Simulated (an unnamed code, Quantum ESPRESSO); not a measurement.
# BP (P6_3mc): Raman and infrared activity, part 3 of 3

Aim: Raman and infrared lines of BP (P6_3mc).

Quantum ESPRESSO 8.0 development, patched; DFT LDA, scalar-relativistic, plane waves, PseudoDojo norm-conserving pseudopotentials.

So far, highest mode moved by the LO-TO term (cm⁻¹): step 9 (the LO-TO splitting (1 0 0)) 826. The relaxed cell has a = 3.156, c = 5.237 Å (conventional setting).

### Step 10. Modes along a direction of q (0 0 1)

Input file dynmat.in:

```
&INPUT
  fildyn = 'g.dyn'
  asr    = 'crystal'
  fileig = 'dynmat.eig'
  q(1)   = 0.0
  q(2)   = 0.0
  q(3)   = 1.0
/
```

On the command line:

```bash
dynmat.x -in dynmat.in > dynmat.out
```

What it wrote:

```text
[banner, memory and clock lines left out]
Program DYNMAT v.8.0dev

     Reading Dynamical Matrix from file g.dyn
     ...Force constants read
     ...epsilon and Z* read
     ...Raman cross sections read
     Acoustic Sum Rule: || Z*(ASR) - Z*(orig)|| =    5.587162E-03
     Acoustic Sum Rule: ||dyn(ASR) - dyn(orig)||=    7.257754E-07

     Polarizability (A^3 units)
     multiply by 0.269932 for Clausius-Mossotti correction (not under assume_isolated = 'mt')
        28.615376    0.000000    0.000000
         0.000000   28.615376    0.000000
         0.000000   -0.000000   30.259592

     IR activities are in (D/A)^2/amu units
     Raman activities are in A^4/amu units
     multiply Raman by 0.005309 for Clausius-Mossotti correction (not under assume_isolated = 'mt')

# mode   [cm-1]    [THz]      IR          Raman   depol.fact
    1      0.00    0.0000    0.0000         0.0002    0.3984
    2      0.00    0.0000    0.0000         0.0003    0.2225
    3      0.00    0.0000    0.0000         0.0001    0.5387
    4    214.24    6.4229    0.0000         1.6534    0.7500
    5    214.24    6.4229    0.0000         1.6534    0.7500
    6    519.79   15.5828    0.0000         0.0000    0.6049
    7    775.59   23.2515    0.0000         0.0000    0.7059
    8    780.13   23.3878    0.0000       104.5371    0.7500
    9    780.13   23.3878    0.0000       104.5371    0.7500
   10    815.54   24.4494    2.5971       505.5234    0.5783
   11    818.10   24.5259    2.5526        71.8379    0.7500
   12    818.10   24.5259    2.5526        71.8379    0.7500

[end of the log left out, with the tail of the file of modes that dynmat.x writes under the same name]
```

Read from the output:

* highest mode moved by the LO-TO term: 815.5 cm⁻¹

Zone-centre frequencies as printed; negative means imaginary. Modes:

```
mode  frequency (cm⁻¹)
   1                 0
   2                 0
   3                 0
   4             214.2
   5             214.2
   6             519.8
   7             775.6
   8             780.1
   9             780.1
  10             815.5
  11             818.1
  12             818.1
```

The field moves one mode, from 808 to 816 cm⁻¹; the others stay.

### Step 11. The LO-TO splitting (1 1 1)

Input file dynmat.in:

```
&INPUT
  fildyn = 'g.dyn'
  asr    = 'crystal'
  fileig = 'dynmat.eig'
  q(1)   = 1.0
  q(2)   = 1.0
  q(3)   = 1.0
/
```

On the command line:

```bash
dynmat.x -in dynmat.in > dynmat.out
```

What it wrote:

```text
[banners, grids, parts of the stress and lines that vanish by symmetry left out]
[banner, memory and clock lines left out]
Program DYNMAT v.8.0dev

     Reading Dynamical Matrix from file g.dyn
     ...Force constants read
     ...epsilon and Z* read
     ...Raman cross sections read
     Acoustic Sum Rule: || Z*(ASR) - Z*(orig)|| =    5.587162E-03
     Acoustic Sum Rule: ||dyn(ASR) - dyn(orig)||=    7.257754E-07

     Polarizability (A^3 units)
     multiply by 0.269932 for Clausius-Mossotti correction (not under assume_isolated = 'mt')
        28.615376    0.000000    0.000000
         0.000000   28.615376    0.000000
         0.000000   -0.000000   30.259592

     IR activities are in (D/A)^2/amu units
     Raman activities are in A^4/amu units
     multiply Raman by 0.005309 for Clausius-Mossotti correction (not under assume_isolated = 'mt')

# mode   [cm-1]    [THz]      IR          Raman   depol.fact
    1     -0.00   -0.0000    0.0000         0.0004    0.1969
    2      0.00    0.0000    0.0000         0.0001    0.5575
[...]
11    818.10   24.5259    2.5526        71.8379    0.7500
   12    824.50   24.7179    2.5556       101.4628    0.6875

[end of the log left out, with the tail of the file of modes that dynmat.x writes under the same name]
```

Numbers from this step:

- highest mode moved by the LO-TO term: 824.5 cm⁻¹

Zone-centre frequencies as printed; negative means imaginary. Modes:

| mode | frequency (cm⁻¹) |
| --- | --- |
| 1 | 0 |
| 2 | 0 |
| 3 | 0 |
| 4 | 214.2 |
| 5 | 214.2 |
| 6 | 519.8 |
| 7 | 775.6 |
| 8 | 780.1 |
| 9 | 780.1 |
| 10 | 809.2 |
| 11 | 818.1 |
| 12 | 824.5 |

The field moves 2 modes; the highest of them now lies at 824 cm⁻¹, where the highest that moved away lay at 818.

### Step 12. Cross-check with the unnamed code

A second program on the same cell, potentials, cutoff and meshes tests the implementation of the phonon response, not its convergence. Its field response is summed in its own way. Its k mesh is centred on Γ.

This step: DFT LDA, scalar-relativistic, plane waves, PseudoDojo norm-conserving pseudopotentials (unnamed code).

Input file input.yaml:

```yaml
crystal:
  lattice:
    - [3.1557737494, 0.0, 0.0]
    - [-1.577886875, 2.7329802355, 0.0]
    - [0.0, 0.0, 5.23692628]
  atoms:
    - { symbol: B, position: [0.6666666667, 0.3333333333, 0.5004674633] }
    - { symbol: B, position: [0.3333333333, 0.6666666667, 0.0004674633] }
    - { symbol: P, position: [0.6666666667, 0.3333333333, 0.8745325367] }
    - { symbol: P, position: [0.3333333333, 0.6666666667, 0.3745325367] }
kpoints:
  mp_grid: { grid: [12, 12, 6] }
hamiltonian:
  xc: lda
  pseudopotentials: { kind: nc, accuracy: standard }
scf:
  occupations: { method: fixed }
output:
  eigenvalues: true
basis:
  ecutwfc: 1034.033
phonons:
  method: dfpt
  dielectric: true
  rigid_motions: translations
  raman: true
```

On the command line:

```bash
dft run input.yaml --threads 8 --pin off --max-ram 16384MiB --backend cpu --events-out ev --progress --plain --runs-dir out
```

What it wrote:

```text
Engine: dft, x86_64-unknown-linux-gnu
Pseudopotentials: kind: nc
Pseudopotential: B, nc, valence charge 3, recommended cutoff 1034.032677 eV (normal), B.nc.paw (PseudoDojo's, or run here from an input of PseudoDojo's; its table is named by hamiltonian.pseudopotentials.accuracy)
Pseudopotential: P, nc, valence charge 5, recommended cutoff 653.07327 eV (normal), P.nc.paw (PseudoDojo's, or run here from an input of PseudoDojo's; its table is named by hamiltonian.pseudopotentials.accuracy)
Functional definition: SPW92
  exchange = slater_x
  correlation = pw_c
Crystal: 4 atoms, lattice volume = 45.167 Å³
Basis set: ecut = 1034.033 eV, 3381 PW (Γ), exchange–correlation on 72×72×120 points (8 copies of the dense FFT grid, shifted against one another)
Bands: 12, of which v1, the nominal top of the filled ones, is band 8 counted from 1 (7 counted from 0)
Symmetry: 12 space group operations
k-points: 242 of 864 (irreducible under 2 space group operations, time reversal used)
Non-local potential: B, projectors of the file, l = 0: 2, l = 1: 2
Non-local potential: P, projectors of the file, l = 0: 2, l = 1: 2, l = 2: 2
Initial density: superposition of atomic densities (chi_scale 0.1, normalization cell, long waves kept (reshape's long-wave potential 0.00 eV rms))
Initial wavefunctions: pseudopotential atomic-orbital guess
Functional: x = slater, c = lda
SCF iter   1: F=—  HF=-543.032029 eV  |F-HF|=—  |Δ(HF+E_count)|=         —  Δρ=1.00e-1  dr2=5.10e0  ethr=3.10e-3  ⟨swp⟩=5.1  Hψ=17639  notcnv=0  defer=442
preconditioner: auto → none  [insulator: Δε(μ)=2.041 eV  Ē_g=11.108 eV  n_scr=2 (ndim 8)  ℏωp=22.1 eV  f_vac=0.000  ε∞_Penn≈5.0]
SCF iter   2: F=—  HF=-541.351273 eV  |F-HF|=—  |Δ(HF+E_count)|=    1.68e0  Δρ=3.05e-2  dr2=3.16e-1  ethr=3.10e-3  ⟨swp⟩=3.1  Hψ=8554  notcnv=0  defer=217
SCF iter   3: F=—  HF=-541.260450 eV  |F-HF|=—  |Δ(HF+E_count)|=   9.08e-2  Δρ=1.20e-2  dr2=3.90e-2  ethr=1.97e-3  ⟨swp⟩=3.0  Hψ=5332  notcnv=0  defer=476
SCF iter   4: F=—  HF=-541.250443 eV  |F-HF|=—  |Δ(HF+E_count)|=   1.00e-2  Δρ=1.50e-3  dr2=4.52e-4  ethr=2.44e-4  ⟨swp⟩=3.0  Hψ=5315  notcnv=0  defer=481
SCF iter   5: F=—  HF=-541.250383 eV  |F-HF|=—  |Δ(HF+E_count)|=   6.01e-5  Δρ=9.25e-5  dr2=2.12e-6  ethr=2.83e-6  ⟨swp⟩=1.8  Hψ=3407  notcnv=0  defer=481
SCF iter   6: F=—  HF=-541.250372 eV  |F-HF|=—  |Δ(HF+E_count)|=   1.11e-5  Δρ=1.31e-5  dr2=5.28e-8  ethr=1.33e-8  ⟨swp⟩=2.2  Hψ=4750  notcnv=0  defer=464
SCF iter   7: F=—  HF=-541.250372 eV  |F-HF|=—  |Δ(HF+E_count)|=   1.46e-8  Δρ=1.25e-6  dr2=7.65e-10  ethr=3.30e-10  ⟨swp⟩=2.4  Hψ=4806  notcnv=0  defer=464
SCF iter   8: F=-541.250372 eV  HF=-541.250372 eV  |F-HF|=5.37e-11  |Δ(HF+E_count)|=  2.29e-10  Δρ=3.73e-7  dr2=8.68e-11  ethr=1.00e-12  ⟨swp⟩=11.5  Hψ=24295  notcnv=0
SCF 1 converged in 8 iterations: F = -541.250372 eV  dr2 = 8.68e-11
DFPT response loops at Γ: preconditioner auto → Resta (q_TF=auto, 2.295 Å⁻¹)  ε∞=8.7 (no band partly filled); β = 1.00, the filter's whole step (`scf.mixing.beta` (0.50) is not read by the response loops at its default; to damp them type it under 1.00, their step now; it binds the ground state too); Broyden in place of MSR1
── the response to a field inside a basis, on 12×12×6 k-points: an SCF that follows is theirs, and a resumed run solves both again ──
Bands: 9, of which v1, the nominal top of the filled ones, is band 8 counted from 1 (7 counted from 0)
k-points: 126
Initial density: handed on by an earlier stage of this run
Initial wavefunctions: pseudopotential atomic-orbital guess (no wavefunctions were taken with the density)
Eigensolver: Dense (126 Hₖ)
SCF iter   1: F=—  HF=-541.247042 eV  |F-HF|=—  |Δ(HF+E_count)|=         —  Δρ=7.28e-5  dr2=6.31e-7  ethr=1.00e-1
preconditioner: auto → none  [insulator: Δε(μ)=0.989 eV  Ē_g=9.301 eV  n_scr=2 (ndim 8)  ℏωp=22.1 eV  f_vac=0.000  ε∞_Penn≈6.6]
SCF iter   2: F=—  HF=-541.247042 eV  |F-HF|=—  |Δ(HF+E_count)|=   1.85e-7  Δρ=3.54e-5  dr2=1.22e-7  ethr=3.94e-9
SCF iter   3: F=—  HF=-541.247042 eV  |F-HF|=—  |Δ(HF+E_count)|=   8.34e-8  Δρ=5.12e-6  dr2=7.82e-9  ethr=7.60e-10
SCF iter   4: F=—  HF=-541.247042 eV  |F-HF|=—  |Δ(HF+E_count)|=  8.94e-10  Δρ=9.92e-7  dr2=1.32e-10  ethr=4.89e-11
SCF iter   5: F=-541.247042 eV  HF=-541.247042 eV  |F-HF|=6.82e-13  |Δ(HF+E_count)|=  5.73e-11  Δρ=1.15e-7  dr2=1.45e-12  ethr=1.00e-12
SCF 1 converged in 5 iterations: F = -541.247042 eV  dr2 = 1.45e-12
DFPT response loops at Γ: preconditioner auto → Resta (q_TF=auto, 2.295 Å⁻¹)  ε∞=7.8 (no band partly filled); β = 1.00, the filter's whole step (`scf.mixing.beta` (0.50) is not read by the response loops at its default; to damp them type it under 1.00, their step now; it binds the ground state too); Broyden in place of MSR1
DFPT response loops at Γ: mixed as the last ones told, above
WARN: field response: ε∞ stands inside a basis, on 12×12×6 points; the force constants stand on the 12×12×6 k-mesh, whose period is 12.24 times the interband length at k = (0.0000, 0.0000, 0.0000), direct gap 2.744 eV, under 14: take them and everything formed from them as unconverged, and compare with a denser kpoints.mp_grid
SCF converged after 8 iterations
Free energy (F): -541.250372 eV
Harris-Foulkes:  -541.250372 eV  (|F-HF|=5.37e-11)
Internal energy: -541.250372 eV  (E = F + TS)
E sigma→0 (E₀):  -541.250372 eV
Fermi energy:    9.805383 eV
--- Per-component energies (eV) ---
  E_band       = 46.281714
  E_kinetic    = 257.539710
  E_local      = -132.492261  (includes V_loc(G=0)·N_el)
  E_nonlocal   = 58.440129
  E_hartree    = 34.024417
  E_xc         = -181.970273
  E_vxc        = -205.254607  (∫ρ·V_xc dr)
  E_ewald      = -576.792093
  E_smearing   = -0.000000  (= −TS)
  E_closure    = 0.000000  (closes the sum)
  Σ components = -541.250372   (vs F -541.250372, Δ=0.00e0)
--- Band table (eV; the first three rows and the last of 242) ---
  k-point 0: bands = [... 4 lower, 7.6413, 9.3414, 9.8054, 9.8054, 12.5490, 12.5490, 13.0198, 13.1771]
  k-point 1: bands = [... 4 lower, 7.7412, 8.3834, 9.5674, 9.5674, 12.7706, 12.7706, 13.2354, 13.4017]
  k-point 2: bands = [... 4 lower, 8.0326, 8.0326, 9.0437, 9.0437, 13.2970, 13.2970, 13.3953, 13.6857]
  k-point 241: bands = [... 4 lower, 4.0739, 4.0739, 6.5525, 6.5525, 13.0885, 13.0885, 15.2425, 15.2425]
--- Phonons (Γ-DFPT): 4 representative perturbations + reference, on 242 of 864 k-points (Σ response iterations 13) ---
  k mesh reduced under 2 symmetry operations, with k and −k counted as one. Each operation leaves every solved perturbation unchanged. A smaller set is not considered because the run solves the response to a homogeneous field
  ASR residual: 1.504e-4 → 0.000e0 eV/Å²; symmetrization residual: 5.396e-7 eV/Å²
  ASR residual per site (eV/Å²): 1.50e-4 1.50e-4 1.06e-4 1.06e-4
  Γ frequencies (cm⁻¹): 0.00 0.00 0.00 214.24 214.24 519.78 775.58 780.13 780.13 807.52 818.10 818.10
  ε∞ (high-frequency dielectric tensor):
        8.933097    -0.000000     0.000000
       -0.000000     8.933097     0.000000
        0.000000     0.000000     9.550317
  ε⁰ (static dielectric tensor: ions relaxed, cell fixed):
        9.113307    -0.000000     0.000000
       -0.000000     9.113307    -0.000000
        0.000000    -0.000000     9.737392
  ε⁰ − ε∞ (ionic part):
        0.180211    -0.000000     0.000000
       -0.000000     0.180211    -0.000000
        0.000000    -0.000000     0.187075
  softest optical mode at Γ: 214.24 cm⁻¹; the repairs (sum rule, projections) moved no ω² at Γ by more than (1.99 cm⁻¹)²
  Born effective charges Z* (e; rows j = field, columns β = displacement):
    site 0:
        -0.66602    0.00000   -0.00000
         0.00000   -0.66602    0.00000
        -0.00000    0.00000   -0.66981
    site 1:
        -0.66602    0.00000   -0.00000
         0.00000   -0.66602   -0.00000
        -0.00000    0.00000   -0.66981
    site 2:
         0.66602   -0.00000    0.00000
        -0.00000    0.66602    0.00000
         0.00000   -0.00000    0.66981
    site 3:
         0.66602   -0.00000    0.00000
        -0.00000    0.66602   -0.00000
         0.00000   -0.00000    0.66981
  Z* charge neutrality: 6.915e-2 e pre-enforcement
  solved inside a basis spanned on kpoints, on 12×12×6 k-points transformed towards the longest dipole: ε∞ is read to err by 1.3e-1, Z* by 3.2e-2 e (field_mesh: kpoints solves on kpoints); Z* is corrected for what the basis lacks
  Raman tensors (in the event stream and the table raman_tensors.tsv): an entry may err by 1.4e0 Å², one of the second-order susceptibility by 1.7e0 pm/V (basis, points and sum rule); their sum over the sites missed zero by 1.902e-4 Å² ahead of its enforcement
  optical modes at Γ without the LO–TO term, one row a degenerate level:
      ω (cm⁻¹)  modes    IR ((D/Å)²/amu)  static Raman (Å⁴/amu)  depolarisation
        214.24      2             0.0000                 3.4142           0.750
        519.78      1             0.0000                 0.0000               —
        775.58      1             0.0000                 0.0000               —
        780.13      2             0.0000               211.3121           0.750
        807.52      1             2.5834               573.6616           0.573
        818.10      2             5.1083               144.9986           0.750
  optical modes at Γ + LO–TO along q̂ = [1.0000, 0.0000, 0.0000]:
      ω (cm⁻¹)  modes    IR ((D/Å)²/amu)  static Raman (Å⁴/amu)  depolarisation
        214.24      2             0.0000                 3.4142           0.750
        519.78      1             0.0000                 0.0000               —
        775.58      1             0.0000                 0.0000               —
        780.13      2             0.0000               211.3121           0.750
        807.52      1             2.5834               573.6616           0.573
        818.10      1             2.5542                72.4993           0.750
        826.31      1             2.5542                81.8641           0.750
  optical modes at Γ + LO–TO along q̂ = [0.0000, 1.0000, 0.0000]:
      ω (cm⁻¹)  modes    IR ((D/Å)²/amu)  static Raman (Å⁴/amu)  depolarisation
        214.24      2             0.0000                 3.4142           0.750
        519.78      1             0.0000                 0.0000               —
        775.58      1             0.0000                 0.0000               —
        780.13      2             0.0000               211.3121           0.750
        807.52      1             2.5834               573.6616           0.573
        818.10      1             2.5542                72.4993           0.750
        826.31      1             2.5542                81.8641           0.750
  optical modes at Γ + LO–TO along q̂ = [0.0000, 0.0000, 1.0000]:
      ω (cm⁻¹)  modes    IR ((D/Å)²/amu)  static Raman (Å⁴/amu)  depolarisation
        214.24      2             0.0000                 3.4142           0.750
        519.78      1             0.0000                 0.0000               —
        775.58      1             0.0000                 0.0000               —
        780.13      2             0.0000               211.3121           0.750
        815.39      1             2.5834               604.9896           0.584
        818.10      2             5.1083               144.9986           0.750
```

Run time: 1.9 min. Hardware: 8 threads; peak memory 2.2 GiB; 12 min of CPU time.

Numbers from this step:

* sum-rule residual before enforcement: 1.50e-4 eV/Å²
* miss of the charge sum rule: 0.06915 e
* estimated error of the dielectric tensor: 0.1340
* estimated error of the Born charges: 0.03157 e
* mean high-frequency dielectric constant: 9.139
* largest Born charge in size (third of the trace): 0.6673 e
* mean static dielectric constant: 9.321
* highest mode moved by the LO-TO term: 826.3 cm⁻¹

Transverse modes. Lines of the infrared spectrum (strongest = 100):

| position (cm⁻¹) | label | IR intensity ((D/Å)²/amu), degenerate modes summed, relative |
| --- | --- | --- |
| 214 | E2 | 0.0 |
| 520 | B1 | 0.0 |
| 776 | B1 | 0.0 |
| 780 | E2 | 0.0 |
| 808 | A1 | 51 |
| 818 | E1 | 100 |

Activity x (w_L - w)^4 (n + 1)/w, 532 nm, 300 K. Lines of the Raman spectrum (strongest = 100):

```
position (cm⁻¹)  label  Stokes intensity, strongest 100
            214     E2                              3.9
            520     B1                              0.0
            776     B1                              0.0
            780     E2                               38
            808     A1                              100
            818     E1                               25
```

The log warns that the force constants on this k mesh are to be taken as unconverged.

### Step 13. Side by side: QE PseudoDojo and the unnamed code, PseudoDojo

Worked out from the results:

```yaml
root_mean_square_difference: 0 cm⁻¹
largest_difference: 0.01 cm⁻¹
```

Frequencies side by side, by row:

```csv
q (reciprocal lattice),mode,QE PseudoDojo (cm⁻¹),"unnamed code, PseudoDojo (cm⁻¹)"
0 0 0,1,0,0
0 0 0,2,0,0
0 0 0,3,0,0
0 0 0,4,214.2,214.2
0 0 0,5,214.2,214.2
0 0 0,6,519.8,519.8
0 0 0,7,775.6,775.6
0 0 0,8,780.1,780.1
0 0 0,9,780.1,780.1
0 0 0,10,807.5,807.5
0 0 0,11,818.1,818.1
0 0 0,12,818.1,818.1
```

The two runs side by side. Further quantities:

```csv
quantity,QE PseudoDojo,"unnamed code, PseudoDojo"
mean ε∞,9.114,9.139
"largest Born charge in size (e; the first before, the second after the charge sum rule)",0.669,0.667
summed IR intensity ((D/Å)²/amu),7.702,7.692
summed Raman activity (Å⁴/amu),861.6,933.4
```

At the zone centre the largest difference (acoustic modes at Γ apart) is 0.001 % of the highest mode; the summed Raman activity differs by 7.7 %.

### Step 14. Results

- space group after relaxation: P6_3mc
- volume per atom: 11.3 Å³
- gap on the k-mesh: 0.794 eV
- highest optical zone-centre mode (no LO-TO term): 818.1 cm⁻¹
- lowest optical zone-centre mode: 214.2 cm⁻¹
- highest mode moved by the LO-TO term (probably not converged in the k mesh): 826.3 cm⁻¹
- mean high-frequency dielectric constant (probably not converged in the k mesh): 9.11
- largest Born charge in size (third of the trace) (probably not converged in the k mesh): 0.669 e
- mean static dielectric constant (probably not converged in the k mesh): 9.30
- imaginary optical modes at the zone centre (no q mesh in this session): none
- largest difference from the unnamed code, PseudoDojo: 0.01 cm⁻¹

In words: The largest Raman activity of BP (P6_3mc) lies at 808 cm⁻¹ and the strongest infrared line at 818 cm⁻¹ (transverse modes). At the LDA level the optical modes of BP (P6_3mc) at the zone centre (no LO-TO term) run from 214 to 818 cm⁻¹. Along the directions run, the highest mode that the macroscopic field moves lies at 826 cm⁻¹. Lattice motion raises the mean dielectric constant from 9.114 to 9.297. The Raman intensities rest on static tensors of the transverse modes; green light lies near or above this gap, where resonance changes them. ε∞, the Born charges and what follows from them are probably not converged in the k mesh. Of the 9 optical modes, 4 are Raman active alone, 2 are silent and 3 are both infrared and Raman active. QE PseudoDojo and the unnamed code, PseudoDojo agree to 0.01 cm⁻¹ (0.001 % of the highest mode compared) on all solved modes but the acoustic ones at Γ, without the LO-TO term. These are harmonic frequencies at zero temperature: anharmonic shifts and linewidths and thermal expansion are left out. The unnamed code's log warns that force constants on this k mesh are to be taken as unconverged, an error that the frequencies of both programs share. The build is a development version in which the Raman tensors of release 7.5 are mended; dynmat.x leaves out the electro-optic term of LO lines. The structure comes from a database and need not be the phase that is stable at ambient conditions.

[Host names and launcher messages were left out of these logs when they were recorded.]

[Logs are printed without paths, hosts, clocks, repeated set-up lines and the standing remarks that a program may print on its own settings, such as how far it seeks lower states.]

[Hosts, paths, dates, database ids (printed as entryN), source tags and the programs' standing remarks are cut or masked in the printed files.]
